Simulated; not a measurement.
# Do the potentials matter for GW? Ga2O3 (C2/m) at Γ

How far do the atomic datasets move the G0W0 levels of Ga2O3 (C2/m)?

Main program and level: unnamed code; G0W0 on PBE, plane waves, several kinds of atomic data.

### Step 1. The structure

It takes space group C2/m (No. 12, monoclinic). The conventional cell has a = 12.214 Å, b = 3.037 Å, c = 5.798 Å, α = 90.00°, β = 103.83°, γ = 90.00°. Nearest to Ga lie 4 O at 1.83 to 1.86 Å. Nearest to Ga lie 6 O at 1.94 to 2.07 Å. O has 3 Ga at 1.83 to 1.94 Å nearest. Nearest to O lie 4 Ga at 1.86 to 2.07 Å. Nearest to O lie 3 Ga at 1.83 to 1.94 Å. Farther neighbours and most contacts between anions are not listed.

Structure file:

```cif
data_structure
_symmetry_space_group_name_H-M 'C2/m'
_symmetry_Int_Tables_number 12
_cell_length_a 12.2140
_cell_length_b 3.0371
_cell_length_c 5.7981
_cell_angle_alpha 90.000
_cell_angle_beta 103.830
_cell_angle_gamma 90.000
_cell_volume 208.85
loop_
_atom_site_label
_atom_site_type_symbol
_atom_site_symmetry_multiplicity
_atom_site_Wyckoff_symbol
_atom_site_fract_x
_atom_site_fract_y
_atom_site_fract_z
_atom_site_occupancy
Ga1 Ga 4 i 0.09050 0.00000 0.79460 1
Ga2 Ga 4 i 0.15866 0.50000 0.31402 1
O1 O 4 i 0.16450 0.00000 0.10980 1
O2 O 4 i 0.17330 0.00000 0.56320 1
O3 O 4 i 0.49590 0.00000 0.25660 1
```

The cell and positions come from the Crystallography Open Database and are kept as given unless a step says otherwise.

### Step 2. PAW set soft_1 data

G0W0 replaces the xc potential by the self-energy, built once from these orbitals. Only a window of levels is corrected, while the sums run over the empty bands that the input names. This step takes PAW set soft_1 files.

This step: G0W0 on PBE, plane waves, PAW; PAW set soft_1.

input.yaml reads:

```yaml
crystal:
  lattice:
    - [6.107, -1.51855, 0.0]
    - [6.107, 1.51855, 0.0]
    - [-1.3859888959, 0.0, 5.630008738]
  atoms:
    - { symbol: Ga, position: [0.0905, 0.0905, 0.7946] }
    - { symbol: Ga, position: [0.9095, 0.9095, 0.2054] }
    - { symbol: Ga, position: [0.65866, 0.65866, 0.31402] }
    - { symbol: Ga, position: [0.34134, 0.34134, 0.68598] }
    - { symbol: O, position: [0.1645, 0.1645, 0.1098] }
    - { symbol: O, position: [0.8355, 0.8355, 0.8902] }
    - { symbol: O, position: [0.1733, 0.1733, 0.5632] }
    - { symbol: O, position: [0.8267, 0.8267, 0.4368] }
    - { symbol: O, position: [0.4959, 0.4959, 0.2566] }
    - { symbol: O, position: [0.5041, 0.5041, 0.7434] }
kpoints:
  mp_grid: { grid: [4, 4, 2] }
hamiltonian:
  xc: pbe
  pseudopotentials: { kind: paw, paw: { folder: soft_1 } }
scf:
  occupations: { method: fixed }
gw:
  n_empty_bands: 435
  ecut_chi: 150.0
  qp_bands: [v6, c3]
  qp_kpoints: [[0, 0, 0]]
  screening: { model: contour_deformation }
```

Started as:

```bash
dft run input.yaml --threads 2 --pin off --max-ram 73728MiB --backend cuda --events-out ev --progress --plain --runs-dir out --devices 1 --max-vram 13GiB
```

Numbers of over 12 decimals in the logs are rounded to 6 here.

The log of the run:

```text
GPUs: using 1 of 1 available (devices: 1).
Engine: dft, x86_64-unknown-linux-gnu
Pseudopotentials: kind: paw
Pseudopotential: Ga, paw, valence charge 13, recommended cutoff 420 eV (normal), soft_1/Ga.paw
Pseudopotential: O, paw, valence charge 6, recommended cutoff 420 eV (normal), soft_1/O.paw
Functional definition: PBE
  parameter kappa = 0.804
  parameter beta = 0.066725
  exchange = pbe_x(kappa = kappa, mu = beta*pi^2/3)
  correlation = pbe_c(beta = beta)
device memory: the entry about to start is reckoned to put 2.4 GiB on a device that reports 47.8 GiB free (of which the cap on the GPU budget leaves the run 13.0 GiB)
GPU FFT provider: cuFFT
GPU libraries: cuBLAS 13.8.2, cuFFT 12.4.0, cuSOLVER 12.3.4
Crystal: 10 atoms, lattice volume = 104.423 Å³
Basis set: ecut = 420 eV, 2037 PW (Γ)
Bands: 54, of which v1, the nominal top of the filled ones, is band 44 counted from 1 (43 counted from 0)
Symmetry: 4 space group operations
Space group: C2/m (ITA 12), of the structure as read, at distance tolerance 4.7e-5 Å
k-points: 14 of 32
Non-local potential: Ga, projectors of the file, l = 0: 2, l = 1: 2, l = 2: 3, l = 3: 1
Non-local potential: O, projectors of the file, l = 0: 2, l = 1: 2, l = 2: 1
PAW form: soft (Blöchl's): semilocal exchange-correlation on the pseudo side does not see the compensation charge
PAW one-centre angular grid: Ga, 590 points (default); XC on 64 Gauss nodes
PAW one-centre angular grid: O, 110 points (default); XC on 64 Gauss nodes
Initial density: superposition of atomic densities (chi_scale 0.1, normalization cell, long waves kept (reshape's long-wave potential 0.03 eV rms))
Initial wavefunctions: pseudopotential atomic-orbital guess
GPU buffer pool allocated for 81000 grid points (all kernels)
GPU transforms: local potential and band sums: pruned to the plane-wave sphere, on 45×45×40
Functional: x = pbe(κ = 0.804, μ = 0.219515), c = pbe(β = 0.066725)
SCF iter   1: F=—  HF=-18542.511315 eV  |F-HF|=—  |Δ(HF+E_count)|=         —  Δρ=1.23e-1  dr2=7.80e0  ethr=3.10e-3  ⟨swp⟩=4.1  Hψ=2170  notcnv=0  defer=88
preconditioner: auto → Resta (q_TF=auto, 2.652 Å⁻¹)  ε∞=4.2  [insulator: Δε(μ)=2.951 eV  Ē_g=18.930 eV  n_scr=34 (ndim 8)  ℏωp=34.1 eV  f_vac=0.000  ε∞_Penn≈4.2]
SCF iter   2: F=—  HF=-18540.526579 eV  |F-HF|=—  |Δ(HF+E_count)|=    1.98e0  Δρ=5.45e-2  dr2=1.47e0  ethr=3.10e-3  ⟨swp⟩=2.2  Hψ=1506  notcnv=0  defer=82
SCF iter   3: F=—  HF=-18540.011633 eV  |F-HF|=—  |Δ(HF+E_count)|=   5.15e-1  Δρ=1.63e-2  dr2=2.08e-1  ethr=1.67e-3  ⟨swp⟩=3.0  Hψ=1063  notcnv=0  defer=110
SCF iter   4: F=—  HF=-18539.961883 eV  |F-HF|=—  |Δ(HF+E_count)|=   4.98e-2  Δρ=4.90e-3  dr2=1.92e-2  ethr=2.36e-4  ⟨swp⟩=2.0  Hψ=1265  notcnv=0  defer=112
SCF iter   5: F=—  HF=-18539.974921 eV  |F-HF|=—  |Δ(HF+E_count)|=   1.30e-2  Δρ=2.56e-3  dr2=4.89e-3  ethr=2.19e-5  ⟨swp⟩=2.0  Hψ=1322  notcnv=0  defer=112
SCF iter   6: F=—  HF=-18539.977787 eV  |F-HF|=—  |Δ(HF+E_count)|=   2.87e-3  Δρ=3.72e-4  dr2=1.20e-4  ethr=5.56e-6  ⟨swp⟩=2.0  Hψ=1265  notcnv=0  defer=112
SCF iter   7: F=—  HF=-18539.978015 eV  |F-HF|=—  |Δ(HF+E_count)|=   2.28e-4  Δρ=2.99e-4  dr2=7.11e-5  ethr=1.37e-7  ⟨swp⟩=2.0  Hψ=1347  notcnv=0  defer=112
SCF iter   8: F=—  HF=-18539.978007 eV  |F-HF|=—  |Δ(HF+E_count)|=   7.28e-6  Δρ=8.38e-5  dr2=4.84e-6  ethr=8.08e-8  ⟨swp⟩=2.0  Hψ=1327  notcnv=0  defer=51
SCF iter   9: F=—  HF=-18539.978010 eV  |F-HF|=—  |Δ(HF+E_count)|=   2.44e-6  Δρ=1.61e-5  dr2=2.41e-7  ethr=5.50e-9  ⟨swp⟩=2.0  Hψ=1250  notcnv=0  defer=51
SCF iter  10: F=-18539.978010 eV  HF=-18539.978010 eV  |F-HF|=2.22e-8  |Δ(HF+E_count)|=   3.05e-7  Δρ=6.89e-6  dr2=3.73e-8  ethr=1.14e-10  ⟨swp⟩=9.9  Hψ=2751  notcnv=0
SCF 1 converged in 10 iterations: F = -18539.978010 eV  dr2 = 3.73e-8
[...]
device memory: the entry about to start is reckoned to put 3.0 GiB on a device that reports 46.9 GiB free (of which the cap on the GPU budget leaves the run 13.0 GiB)
NSCF: frozen V_eff on 14 k-points
[...]
device memory: the entry about to start is reckoned to put 3.3 GiB on a device that reports 46.9 GiB free (of which the cap on the GPU budget leaves the run 13.0 GiB)
NSCF: frozen V_eff on 14 k-points
G₀W₀ screening: q 1/14
[... further progress lines ...]
device memory: the entry about to start is reckoned to put 1.0 GiB on a device that reports 45.5 GiB free (of which the cap on the GPU budget leaves the run 13.0 GiB)
NSCF: frozen V_eff on 1 k-points
device memory: the entry about to start is reckoned to put 1.0 GiB on a device that reports 46.0 GiB free (of which the cap on the GPU budget leaves the run 13.0 GiB)
NSCF: frozen V_eff on 1 k-points
device memory: the entry about to start is reckoned to put 1.0 GiB on a device that reports 46.0 GiB free (of which the cap on the GPU budget leaves the run 13.0 GiB)
NSCF: frozen V_eff on 1 k-points
SCF converged after 10 iterations
Free energy (F): -18539.978010 eV
Harris-Foulkes:  -18539.978010 eV  (|F-HF|=2.22e-8)
Internal energy: -18539.978010 eV  (E = F + TS)
E sigma→0 (E₀):  -18539.978010 eV
Fermi energy:    8.186483 eV
--- Per-component energies (eV) ---
  E_band       = -91.816669
  E_kinetic    = 1466.585525
  E_local      = -6976.535666  (includes V_loc(G=0)·N_el)
  E_nonlocal   = -31.222447
  E_hartree    = 4087.365049
  E_xc         = -677.996845
  E_vxc        = -767.403727  (∫ρ·V_xc dr)
  E_paw        = -8983.403685  (= ΣΔE_a)
  E_vpaw       = -1957.973372  (= ΣTr[D̂ρ^β])
  E_aug_tail   = 0.003648  (compensation charges beyond the density's cutoff)
  E_ewald      = -7424.773589
  E_smearing   = -0.000000  (= −TS)
  E_closure    = 0.000000  (closes the sum)
  Σ components = -18539.978010   (vs F -18539.978010, Δ=0.00e0)
--- Band table (eV; the first three rows and the last of 14) ---
  k-point 0: bands = [... 40 lower, 7.5405, 7.7207, 7.9109, 8.1725, 10.6297, 13.9389, 14.9695, 15.0014, ... 6 higher]
  k-point 1: bands = [... 40 lower, 7.5428, 7.5711, 7.7043, 7.8919, 13.0033, 13.1323, 14.9676, 15.4654, ... 6 higher]
  k-point 2: bands = [... 40 lower, 7.1534, 7.4585, 7.6701, 8.1454, 12.9652, 14.5389, 15.2025, 16.2484, ... 6 higher]
  k-point 13: bands = [... 40 lower, 7.5662, 7.5969, 7.6035, 8.1865, 13.4205, 13.5502, 14.4875, 14.7829, ... 6 higher]
--- G₀W₀: contour deformation, 6 samples at zero and on the imaginary axis and 1 off it, 32 q-points, 435 empty bands' worth ---
  eigenvalues of the whole cell's RPA ε∞ on this k-mesh (on a slab, of 1 + 4πα/V) = 3.9526, 4.1757, 4.4077; static W/v taken at q = 0 is 0.230816
    ik  band        ε_KS         Σx   Σc(E_QP)       V_xc       Z   E_QP_lin       E_QP  E_QP is
     0    39      7.2351   -27.5971     4.4394   -22.1842  0.7672     6.2472     6.2616  root
     0    40      7.5228   -28.2297     4.6402   -22.6226  0.7648     6.5417     6.5559  root
     0    41      7.5405   -27.7804     4.6916   -22.1683  0.7631     6.6074     6.6201  root
     0    42      7.7207   -27.2269     4.8639   -21.3814  0.7605     6.7237     6.7392  root
     0    43      7.9109   -27.1887     4.6531   -21.6053  0.7624     6.9674     6.9806  root
     0    44      8.1725   -27.8464     4.9029   -21.9704  0.7637     7.1850     7.1994  root
     0    45     10.6297   -12.2479    -3.6523   -16.7068  0.8263    11.4417    11.4362  root
     0    46     13.9389   -11.6480    -4.3961   -17.1481  0.8107    15.0592    15.0430  root
     0    47     14.9695    -9.7947    -4.3547   -15.0276  0.8195    15.8575    15.8477  root
```

Elapsed: 15 s, on 1 × NVIDIA H100 80GB HBM3 (shared by 6 runs) with 2 threads of AMD EPYC 7R13 (Zen 3), shared host; peak memory 1.5 GiB; 19 s of CPU time.

The column dr2 measures how far the density is from self-consistency, as an energy; F and HF (Harris–Foulkes) agree once it is small.

Numbers from this step:

```yaml
bands_summed: 479
rpa_eps_infinity_on_this_mesh_eigenvalues: 3.953, 4.176, 4.408
plane_waves_in_the_screening_matrix: 435
q_points_in_the_mesh: 32
least_direct_g0w0_gap_on_the_computed_points: 4.237 eV
```

### Step 3. Hard PAW data

This step: G0W0 on PBE, plane waves, PAW.

Changes to input.yaml since step 2:

```diff
@@ -20,3 +20,3 @@
   xc: pbe
-  pseudopotentials: { kind: paw, paw: { folder: soft_1 } }
+  pseudopotentials: { kind: paw, source: dft }
 scf:
```

The log of the run:

```text
GPUs: using 1 of 1 available (devices: 1).
[...]
GPU FFT provider: cuFFT
GPU libraries: cuBLAS 13.8.2, cuFFT 12.4.0, cuSOLVER 12.3.4
Crystal: 10 atoms, lattice volume = 104.423 Å³
Basis set: ecut = 1020 eV, 7707 PW (Γ)
Bands: 72, of which v1, the nominal top of the filled ones, is band 60 counted from 1 (59 counted from 0)
[... 1 set-up line left out ...]
[...]
k-points: 14 of 32
[...]
GPU buffer pool allocated for 405000 grid points (all kernels)
[...]
SCF iter   1: F=—  HF=-37067.109335 eV  |F-HF|=—  |Δ(HF+E_count)|=         —  Δρ=1.50e-1  dr2=1.02e1  ethr=3.10e-3  ⟨swp⟩=5.0  Hψ=3771  notcnv=0  defer=139
[...]
SCF iter  11: F=-37063.887557 eV  HF=-37063.887557 eV  |F-HF|=2.81e-9  |Δ(HF+E_count)|=   1.35e-8  Δρ=1.76e-6  dr2=1.68e-9  ethr=8.33e-11  ⟨swp⟩=3.1  Hψ=2115  notcnv=0
SCF 1 converged in 11 iterations: F = -37063.887557 eV  dr2 = 1.68e-9
[...]
NSCF: frozen V_eff on 14 k-points
[...]
G₀W₀ screening: q 1/14
[... further progress lines ...]
[...]
SCF converged after 11 iterations
Free energy (F): -37063.887557 eV
[...]
Internal energy: -37063.887557 eV  (E = F + TS)
E sigma→0 (E₀):  -37063.887557 eV
Fermi energy:    9.446024 eV
[...]
--- Band table (eV; the first three rows and the last of 14) ---
  k-point 0: bands = [... 56 lower, 8.7985, 8.9797, 9.1693, 9.4315, 11.8937, 15.1982, 16.2229, 16.2603, ... 8 higher]
  k-point 1: bands = [... 56 lower, 8.8026, 8.8291, 8.9601, 9.1501, 14.2659, 14.3955, 16.2287, 16.7231, ... 8 higher]
  k-point 2: bands = [... 56 lower, 8.4106, 8.7173, 8.9286, 9.4044, 14.2281, 15.7974, 16.4615, 17.5077, ... 8 higher]
  k-point 13: bands = [... 56 lower, 8.8229, 8.8530, 8.8623, 9.4460, 14.6828, 14.8128, 15.7502, 16.0421, ... 8 higher]
[...]
0    55      8.4918   -27.5980     4.4186   -22.1847  0.7675     7.4822     7.4971  root
     0    56      8.7788   -28.2223     4.6221   -22.6138  0.7651     7.7778     7.7925  root
     0    57      8.7985   -27.7686     4.6668   -22.1555  0.7634     7.8389     7.8523  root
     0    58      8.9797   -27.2186     4.8359   -21.3695  0.7607     7.9501     7.9665  root
     0    59      9.1693   -27.1841     4.6252   -21.5973  0.7626     8.1938     8.2078  root
     0    60      9.4315   -27.8404     4.8730   -21.9613  0.7640     8.4101     8.4254  root
     0    61     11.8937   -12.2362    -3.6646   -16.7010  0.8266    12.6993    12.6939  root
     0    62     15.1982   -11.6249    -4.4198   -17.1303  0.8108    16.2991    16.2839  root
     0    63     16.2229    -9.7713    -4.3663   -15.0061  0.8199    17.1009    17.0915  root
```

Elapsed: 34 s, on 1 × NVIDIA H100 80GB HBM3 (shared by 6 runs) with 2 threads; peak memory 2.3 GiB.

This step gave:

```
bands summed                                 : 495
RPA ε∞ on this mesh (eigenvalues)            : 3.954, 4.178, 4.408
plane waves in the screening matrix          : 435
q-points in the mesh                         : 32
least direct G0W0 gap on the computed points : 4.269 eV
```

### Step 4. Norm-conserving data

This step: G0W0 on PBE, plane waves, norm-conserving pseudopotentials.

Changes to input.yaml since step 3:

```diff
@@ -20,3 +20,3 @@
   xc: pbe
-  pseudopotentials: { kind: paw, source: dft }
+  pseudopotentials: { kind: nc }
 scf:
```

The log of the run:

```text
GPUs: using 1 of 1 available (devices: 1).
[...]
GPU FFT provider: cuFFT
GPU libraries: cuBLAS 13.8.2, cuFFT 12.4.0, cuSOLVER 12.3.4
Crystal: 10 atoms, lattice volume = 104.423 Å³
Basis set: ecut = 1240 eV, 10329 PW (Γ)
Bands: 54, of which v1, the nominal top of the filled ones, is band 44 counted from 1 (43 counted from 0)
[... 1 set-up line left out ...]
[...]
k-points: 14 of 32
[...]
0    42      8.5762   -27.2083     4.8410   -21.3485  0.7604     7.5407     7.5575  root
     0    43      8.7638   -27.1826     4.6309   -21.5831  0.7623     7.7810     7.7953  root
     0    44      9.0259   -27.8420     4.8780   -21.9509  0.7637     7.9971     8.0128  root
     0    45     11.4927   -12.2396    -3.6690   -16.7250  0.8265    12.3148    12.3091  root
     0    46     14.7826   -11.6447    -4.4216   -17.1634  0.8108    15.8955    15.8797  root
     0    47     15.8092    -9.7923    -4.3772   -15.0397  0.8197    16.6889    16.6793  root
[key lines of the parts left out:]
SCF converged after 9 iterations
Free energy (F): -11112.363053 eV
Fermi energy:    9.043223 eV
```

Elapsed: 35 s, on 1 × NVIDIA H100 80GB HBM3 (shared by 6 runs) with 2 threads; peak memory 2.4 GiB; 52 s of CPU time.

This step gave:

```yaml
bands_summed: 479
rpa_eps_infinity_on_this_mesh_eigenvalues: 3.943, 4.166, 4.393
plane_waves_in_the_screening_matrix: 435
least_direct_g0w0_gap_on_the_computed_points: 4.296 eV
```

### Step 5. All-electron data

This step: G0W0 on PBE, plane waves, all-electron datasets made for the crystal.

Changes to input.yaml since step 4:

```diff
@@ -20,3 +20,3 @@
   xc: pbe
-  pseudopotentials: { kind: nc }
+  pseudopotentials: { kind: all_electron }
 scf:
```

The log of the run:

```text
GPUs: using 1 of 1 available (devices: 1).
[...]
GPU FFT provider: cuFFT
GPU libraries: cuBLAS 13.8.2, cuFFT 12.4.0, cuSOLVER 12.3.4
Crystal: 10 atoms, lattice volume = 104.423 Å³
Basis set: ecut = 2700 eV, 33271 PW (Γ), exchange–correlation on 216×216×200 points (8 copies of the dense FFT grid, shifted against one another)
Bands: 104, of which v1, the nominal top of the filled ones, is band 86 counted from 1 (85 counted from 0)
[...]
0    84     10.7981   -27.2147     4.8357   -21.3679  0.7607     9.7708     9.7870  root
     0    85     10.9876   -27.1804     4.6249   -21.5962  0.7627    10.0145    10.0284  root
     0    86     11.2501   -27.8363     4.8730   -21.9592  0.7640    10.2309    10.2461  root
     0    87     13.7122   -12.2413    -3.6668   -16.7067  0.8266    14.5162    14.5108  root
     0    88     17.0167   -11.6264    -4.4220   -17.1337  0.8108    18.1170    18.1019  root
     0    89     18.0406    -9.7709    -4.3682   -15.0083  0.8199    18.9193    18.9098  root
[key lines of the parts left out:]
SCF converged after 11 iterations
Free energy (F): -223892.902577 eV
Fermi energy:    11.264504 eV
```

It took 1.8 min on 1 × NVIDIA H100 80GB HBM3 (shared by 6 runs) with 2 threads; peak memory 6.2 GiB.

This step gave:

* bands summed: 521
* RPA ε∞ on this mesh (eigenvalues): 3.954, 4.179, 4.409
* plane waves in the screening matrix: 435
* least direct G0W0 gap on the computed points: 4.265 eV

### Step 6. The levels at Γ

PBE levels at Γ, in eV from the top filled level at Γ, which need not be the valence top:

```
band  PAW set soft_1  hard PAW  norm-conserving  all-electron
  v6          -0.937    -0.940           -0.953        -0.940
  v5          -0.650    -0.653           -0.658        -0.653
  v4          -0.632    -0.633           -0.627        -0.633
  v3          -0.452    -0.452           -0.450        -0.452
  v2          -0.262    -0.262           -0.262        -0.262
  v1           0.000     0.000            0.000         0.000
  c1           2.457     2.462            2.467         2.462
  c2           5.766     5.767            5.757         5.767
  c3           6.797     6.791            6.783         6.791
```

G0W0 levels at Γ, in eV from the top filled level at Γ, which need not be the valence top:

```
band  PAW set soft_1  hard PAW  norm-conserving  all-electron
  v6          -0.938    -0.928           -0.953        -0.927
  v5          -0.643    -0.633           -0.654        -0.632
  v4          -0.579    -0.573           -0.573        -0.572
  v3          -0.460    -0.459           -0.455        -0.459
  v2          -0.219    -0.218           -0.218        -0.218
  v1           0.000     0.000            0.000         0.000
  c1           4.237     4.268            4.296         4.265
  c2           7.844     7.858            7.867         7.856
  c3           8.648     8.666            8.667         8.664
```

Times are wall times on 1 × NVIDIA H100 80GB HBM3 (shared by 6 runs) with 2 threads of AMD EPYC 7R13 (Zen 3), shared host, good to a factor of about two.

```
           data  cutoff (eV)  plane waves  electrons     time  host memory (GiB)
 PAW set soft_1          420         2037       88.0     15 s                1.5
       hard PAW         1020         7707      120.0     34 s                2.3
norm-conserving         1240        10329       88.0     35 s                2.4
   all-electron         2700        33271      172.0  1.8 min                6.2
```

### Step 7. Summary of results

- PAW set soft_1: direct gap at Γ 4.24 eV (start 2.46 eV)
- hard PAW: direct gap at Γ 4.27 eV (start 2.46 eV)
- norm-conserving: direct gap at Γ 4.30 eV (start 2.47 eV)
- all-electron: direct gap at Γ 4.26 eV (start 2.46 eV)
- settings: 4×4×2 mesh, 435 empty bands, screening to 150 eV

What this shows: Against the all-electron run, the direct G0W0 gap at Γ differs by −0.03 eV (PAW set soft_1), +0.004 eV (hard PAW) and +0.03 eV (norm-conserving), and the starting gap by −0.005, +0.0001 and +0.005 eV. The largest difference in any level is +0.03 eV, for c1 on norm-conserving data. All runs share mesh, empty bands and screening cutoff, which are modest; harder data converge more slowly in bands, so part of the differences is basis error. The many-body steps are scalar-relativistic: spin-orbit coupling is not in them.

[Paths, hosts, dates, memory and timing lines, banners, echoed tables and standing remarks are left out of the program output.]

[Logs are printed without paths, hosts, clocks, repeated set-up lines and the standing remarks that a program may print on its own settings, such as how far it seeks lower states.]

[Runs of the session that timed out or met a known fault of the program may be left out.]

[Cells called generated may have been cut or substituted from an entry of the Crystallography Open Database or the Materials Project.]

[Hosts, paths, dates, database ids (printed as entryN), source tags and the programs' standing remarks are cut or masked in the printed files.]
